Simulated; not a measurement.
# Charge state +2 of P_B in BP (F-43m), part 2 of 2

One charge state (+2) of a antisite in BP (F-43m), run in a cell of 54 host atoms with 1 B taken out and 1 P put in.

Plane-wave PAW DFT, r2SCAN; relaxation and single points of a defect supercell at fixed charge in a uniform background.

So far: Set-up; Relaxing the atoms, r2SCAN.

### Step 3. Single point on the relaxed structure

Level of this step: plane-wave PAW DFT, r2SCAN; single point of a charged defect supercell on the structure relaxed with r2SCAN.

This run also reports how far each state near the gap is spread.

The input, qp2.point/input.yaml:

```yaml
crystal:
  checkpoint: "../qp2.relax.run"
  host: checkpoint
total_charge: 2
basis:
  ecutwfc: 500
  xc_grid: 2
hamiltonian:
  xc: r2scan
kpoints:
  mp_grid: { grid: [2, 2, 2], shift: [0.5, 0.5, 0.5] }
scf:
  occupations: { method: fixed }
  max_iter: 60
output:
  forces: true
  eigenvalues: true
  charged_corrections:
    epsilon: 9.31
    static_epsilon: 9.42
    defect_position: [0.666667, 0.333333, 0.666667]
  eigenstates: { localisation: true }
  populations: true
  band_densities: [{ bands: [v1, v1] }, { bands: [c1, c1] }]
  write_density: true
  write_potential: true
  volumetric_format: npy
  elf: true
checkpoint:
  read: "../qp2.relax.run"
  write: "../qp2.point.run"
  compress: false
  write_wavefunctions: false
  write_every: 100000
```

Started as:

```bash
> dft run input.yaml --threads 4 --pin off --max-ram 7536MiB --backend cpu --events-out ev --progress --plain --runs-dir out
```

Numbers of over 12 decimals in the logs are rounded to 6 here.

Output:

```text
[...]
crystal.checkpoint: the structure is that of <dir>, a `relax` run, at its step 5: its result, under r2scan at a charge of 2 e; 54 atoms read, 0 with a starting moment; crystal.structure_sha256 for this input is
[...]
Crystal: 54 atoms, lattice volume = 630.197 Å³
Basis set: ecut = 500 eV, 16049 PW (Γ), exchange–correlation on 144×144×144 points (8 copies of the dense FFT grid, shifted against one another)
Bands: 162, of which v1, the nominal top of the filled ones, is band 108 counted from 1 (107 counted from 0)
Symmetry: 1 space group operations
[...]
k-points: 4 of 8 (time reversal used)
[...]
SCF iter   1: F=—  HF=-25370.746577 eV  |F-HF|=—  |Δ(HF+E_count)|=         —  Δρ=1.96e-6  dr2=1.86e-8  dr2_τ=3.76e-10  ethr=2.73e-11  ⟨swp⟩=3.0  Hψ=1520  notcnv=0
[...]
SCF iter   2: F=-25370.746577 eV  HF=-25370.746577 eV  |F-HF|=4.90e-9  |Δ(HF+E_count)|=   7.94e-9  Δρ=1.24e-6  dr2=7.54e-9  dr2_τ=1.40e-10  ethr=8.62e-12  ⟨swp⟩=8.0  Hψ=3306  notcnv=0
SCF 1 converged in 2 iterations: F = -25370.746577 eV  dr2 = 7.54e-9
[...]
SCF converged after 2 iterations
Free energy (F): -25370.746577 eV
[...]
Internal energy: -25370.746577 eV  (E = F + TS)
E sigma→0 (E₀):  -25370.746577 eV
Fermi energy:    9.159595 eV
[...]
--- Forces (eV/Å), atoms counted from 1 ---
  atom   1  B     -0.00318881    -0.00127365    -0.00166389
  atom   2  P      0.00355097     0.00253494     0.00276287
  [... 19 atoms left out ...]
  atom  22  P      0.00201578     0.00417548     0.00734744
  [... 1 atom left out ...]
  atom  24  P      0.01077090     0.01025252    -0.00812351
  atom  25  B     -0.00621296    -0.00293394     0.00409001
  [... 2 atoms left out ...]
  atom  28  P      0.00309325    -0.00141062     0.00722490
  [... 6 atoms left out ...]
  atom  35  B     -0.00494084     0.00002865    -0.00424655
  [... 1 atom left out ...]
  atom  37  B     -0.00440266    -0.00345559     0.00089096
  [... 2 atoms left out ...]
  atom  40  P     -0.00133223    -0.00001474     0.00411402
  [... 2 atoms left out ...]
  atom  43  B     -0.00434338    -0.00172815     0.00259693
  [... 3 atoms left out ...]
  atom  47  P      0.00944934     0.00057742    -0.00662074
  [... 5 atoms left out ...]
  atom  53  B     -0.00293101     0.00047527    -0.00188772
  [... 1 atom left out ...]
  max |Σ_I F_I| component: 1.12e-4 eV/Å
--- Charged-cell corrections in eV (Makov–Payne, q = +2.000 e, ε = 9.310 of the electrons, 9.420 with the ions) ---
[...]
E_corr1          = +1.042108  (monopole, q²α_M/2εL)
  F Makov-Payne    = n/a  (the rows are of the electrons' constant alone; dft place-levels tells what screens the charge)
[...]
--- Band table (eV) ---
[...]
[... further k-points left out ...]
--- Löwdin populations: 54 sites ---
  site symbol       q [e]
     0      B      3.6736
     1      P      4.2143
  [... 19 atoms left out ...]
    21      P      4.2635
  [... 1 atom left out ...]
    23      P      4.2651
    24      B      3.6774
  [... 2 atoms left out ...]
    27      P      4.2647
  [... 6 atoms left out ...]
    34      B      3.6776
  [... 1 atom left out ...]
    36      B      3.6775
  [... 2 atoms left out ...]
    39      P      4.2645
  [... 2 atoms left out ...]
    42      B      3.6760
  [... 3 atoms left out ...]
    46      P      4.5968
  [... 5 atoms left out ...]
    52      B      3.6761
  [... 1 atom left out ...]
  spilling = 0.008786 (of n_electrons = 216.000000)
--- Band densities, each state counted as filled ---
  window                                       electrons  max residual (eV)  cut levels
  bands: [v1, v1]                               2.000000             2.6e-9           0
  bands: [c1, c1]                               2.000000             2.4e-5           0
```

Wall time 31 s (4 threads of Arm Neoverse V1, shared host); peak memory 2.6 GiB.

From eigenstates.tsv, first k-point; energies on the run's zero. The participation number counts the atoms that a state is spread over, of 54; bands count from 0.

```
spin  band  energy (eV)  occupation  participation  largest share on  share
both   102        7.880        2.00           46.6               P26   0.03
both   103        8.208        2.00           52.2               B33   0.03
both   104        8.209        2.00           52.2                B3   0.03
both   105        8.392        2.00           49.7               B21   0.03
both   106        9.158        2.00           51.3               B31   0.03
both   107        9.160        2.00           51.3               B39   0.03
both   108       10.643        0.00           22.7               P47   0.11
both   109       10.927        0.00           24.5               P47   0.14
both   110       10.929        0.00           24.6               P47   0.13
both   111       11.139        0.00           22.8               P47   0.13
both   112       11.384        0.00           42.7               P40   0.05
```

Under r2SCAN at the first k-point of a 2×2×2 shifted mesh, the highest filled state is spread over 51 of 54 atoms, and the lowest empty one, 1.48 eV above it, is spread over 23 of 54 atoms.

Löwdin populations of the atoms near the centre, and their excess over far atoms of the same element, which can also hold differences between inequivalent host sites (the log counts sites from 0):

```
atom  distance from the centre (Å)  electrons  excess
 P47                          0.01      4.597   0.382
 P24                          2.15      4.265   0.051
 P28                          2.15      4.265   0.050
 P40                          2.15      4.264   0.050
 P22                          2.16      4.264   0.049
 B25                          3.23      3.677   0.007
 B35                          3.23      3.678   0.007
 B43                          3.23      3.676   0.005
```

Smooth density of the highest filled band in the ac plane at fractional y = 0.333, through the centre, with atoms of B and P within 0.45 Å of it.

Values in units of 1e-2 Å⁻³, 13 rows by 16 columns, each cell a mean:
```
0.7 1.3 1.1 0.4 0.1 0.3 0.9 0.9 0.4 0.1 0.2 1.1 1.4 0.9 0.1 0.1
0.1 0.4 0.7 0.5 0.3 0.1 0.2 0.4 0.3 0.1 0.0 0.2 0.5 0.7 0.5 0.2
0.2 0.0 0.1 0.4 0.9 0.4 0.0 0.0 0.1 0.4 0.2 0.0 0.0 0.1 0.7 0.8
0.4 0.1 0.1 0.2 0.9 0.6 0.1 0.0 0.1 0.3 0.3 0.1 0.0 0.0 0.4 1.1
0.7 1.1 0.6 0.1 0.2 0.4 0.8 0.5 0.2 0.1 0.0 0.3 0.5 0.2 0.1 0.2
0.2 0.7 0.7 0.3 0.1 0.1 0.5 0.7 0.4 0.1 0.0 0.2 0.4 0.3 0.1 0.1
0.1 0.1 0.1 0.5 0.8 0.3 0.0 0.1 0.2 0.5 0.2 0.0 0.0 0.1 0.5 0.5
0.2 0.0 0.0 0.3 1.2 0.6 0.1 0.0 0.1 0.7 0.6 0.1 0.0 0.0 0.4 0.8
0.4 0.6 0.3 0.1 0.5 0.6 0.9 0.6 0.2 0.2 0.5 0.7 0.7 0.3 0.1 0.4
0.4 1.0 0.9 0.3 0.1 0.3 1.1 1.3 0.7 0.1 0.1 0.7 1.2 1.0 0.2 0.0
0.1 0.1 0.3 0.4 0.4 0.1 0.1 0.3 0.4 0.4 0.2 0.1 0.2 0.4 0.6 0.4
0.2 0.0 0.0 0.3 0.9 0.4 0.0 0.0 0.2 0.8 0.7 0.1 0.0 0.1 0.6 1.0
0.4 0.3 0.2 0.1 0.6 0.4 0.2 0.2 0.1 0.5 0.7 0.4 0.3 0.1 0.2 0.9
```
Columns run along a (9.6 Å), rows up along c (9.6 Å). Atoms in or near the plane, at fractional coordinates: B at (0.00, 0.00), B at (0.00, 0.33), B at (0.00, 0.67), B at (0.33, 0.00), B at (0.33, 0.33), B at (0.33, 0.67), B at (0.67, 0.00), B at (0.67, 0.33), P at (0.67, 0.67).

Smooth density of the lowest empty band in the ac plane at fractional y = 0.333, through the centre, with atoms of B and P within 0.45 Å of it.

Values in Å⁻³, 13 rows by 16 columns, each cell a mean:
```
0.001 0.002 0.001 0.002 0.001 0.001 0.004 0.005 0.006 0.005 0.004 0.002 0.002 0.002 0.001 0.001
0.000 0.001 0.002 0.006 0.003 0.001 0.004 0.012 0.021 0.013 0.003 0.001 0.002 0.005 0.005 0.001
0.001 0.001 0.001 0.003 0.002 0.001 0.003 0.007 0.012 0.011 0.012 0.009 0.003 0.003 0.003 0.002
0.005 0.003 0.001 0.001 0.003 0.003 0.004 0.004 0.007 0.019 0.034 0.058 0.017 0.002 0.001 0.002
0.005 0.008 0.003 0.002 0.005 0.004 0.003 0.003 0.003 0.010 0.010 0.030 0.025 0.003 0.004 0.004
0.002 0.003 0.003 0.003 0.003 0.002 0.002 0.002 0.003 0.003 0.007 0.016 0.013 0.014 0.015 0.004
0.003 0.003 0.002 0.002 0.002 0.001 0.001 0.003 0.003 0.002 0.003 0.005 0.007 0.014 0.017 0.004
0.009 0.006 0.002 0.001 0.002 0.003 0.002 0.001 0.002 0.002 0.003 0.004 0.004 0.005 0.006 0.005
0.008 0.008 0.002 0.001 0.002 0.002 0.004 0.002 0.001 0.003 0.004 0.003 0.002 0.001 0.001 0.001
0.002 0.005 0.008 0.009 0.004 0.001 0.001 0.002 0.003 0.003 0.004 0.003 0.002 0.004 0.004 0.001
0.001 0.002 0.008 0.015 0.007 0.001 0.001 0.001 0.002 0.003 0.002 0.001 0.001 0.003 0.004 0.002
0.002 0.001 0.002 0.005 0.005 0.005 0.004 0.003 0.002 0.004 0.006 0.003 0.001 0.001 0.001 0.001
0.004 0.003 0.001 0.001 0.003 0.009 0.010 0.005 0.002 0.003 0.006 0.006 0.002 0.000 0.001 0.002
```
Columns run along a (9.6 Å), rows up along c (9.6 Å). Atoms in or near the plane, at fractional coordinates: B at (0.00, 0.00), B at (0.00, 0.33), B at (0.00, 0.67), B at (0.33, 0.00), B at (0.33, 0.33), B at (0.33, 0.67), B at (0.67, 0.00), B at (0.67, 0.33), P at (0.67, 0.67).

ELF in the ac plane at fractional y = 0.333, through the centre, with atoms of B and P within 0.45 Å of it. It is the smooth field of the valence electrons, not physical close to the nuclei.

Ten even steps from '0' (0.02) to '9' (0.90), each cell a mean:
```
038987995139987995138987995
658996799648996799658996799
755886478755786578655886478
532367777532346776422367777
620026999620025898520026999
741014799741014899741014799
443223554443114654454213554
037656750036545750037645651
138987995138976895029976895
658996799658986799658987799
755786578746886578766876578
632357777532467776533356777
630026999620137998520025899
741014799731014799631003799
443223554443223554443223554
036656751037656751037656751
038987995138987995138987995
648996799648996799648996799
756886478755886478756886578
532367777532367787532367777
620026998620026999620026999
731014799731013799741014799
443223554443223554444213554
037656750037766750037656750
```
Columns run along a (9.6 Å), rows up along c (9.6 Å). Atoms in or near the plane, at fractional coordinates: B at (0.00, 0.00), B at (0.00, 0.33), B at (0.00, 0.67), B at (0.33, 0.00), B at (0.33, 0.33), B at (0.33, 0.67), B at (0.67, 0.00), B at (0.67, 0.33), P at (0.67, 0.67).

From the caveats of place-levels on the r2SCAN run of this state at a 2×2×2 shifted mesh, each cut to its opening words:

- charge +2: it parts from the run at its places by a charge that spreads by about 2.1 Å along one vector (1.4 Å or more is wide), by its potential at epsilon 9.31, taken [...]
- charge +2: its alignment with the host at atomic sites is doubtful: the mean over the far sites moves by -0.1710 eV from their farther parts to their nearer, more than [...]

### Step 4. Summary of results

* charge: +2
* total moment: none, the run has no spin polarisation
* energy gained in the first finished relaxation of this state as set up: 3.55 eV, from the randomly displaced start
* largest displacement from the ideal sites: 0.19 Å
* neighbours of P47: P 2.15, P 2.15, P 2.15, P 2.15, B 3.23, B 3.23, B 3.23, B 3.24, B 3.24, B 3.24, B 3.24, B 3.24, B 3.24, B 3.24 Å
* move of P47 off its site: 0.01 Å
* highest filled state at the first k-point: spread over 51 of 54 atoms
* lowest empty state at the first k-point: 1.48 eV above it, spread over 23 of 54 atoms

In words: At charge +2 the cell relaxes by 3.55 eV from its start (a figure that depends in part on that start) in its first finished relaxation; after the last one (r2SCAN) atoms stand up to 0.19 Å from the ideal sites; at the first k-point the highest filled state is spread over 51 of 54 atoms and the lowest empty one lies 1.48 eV above it. place-levels (r2SCAN) holds charge +2 at 0 μB, and puts (+2/+1) at 0.61 eV above the valence top, with a gap of 1.41 eV. The energy fell by 3.550 eV from the randomly displaced start; against the sites as typed, P22 ends farthest off, by 0.19 Å, once the mean shift is taken out. Against a neutral run at the same places, place-levels reads the difference in charge as wide (2.13 Å where it is widest against the cell, wide from 1.36 Å); the carrier so read can be that of either run. What this leaves open: r2SCAN makes the gap too small and tends to spread out bound carriers.

[Logs are printed without paths, hosts, clocks, repeated set-up lines and the standing remarks that a program may print on its own settings, such as how far it seeks lower states.]

[Hosts, paths, dates, database ids (printed as entryN), source tags and the programs' standing remarks are cut or masked in the printed files.]

[A defect's name tells the site on which it was built; relaxed atoms can leave that site.]

[For some hosts the program warned that the k-mesh of the response run may be too coarse for force constants and the static dielectric constant; such warnings are not shown here.]
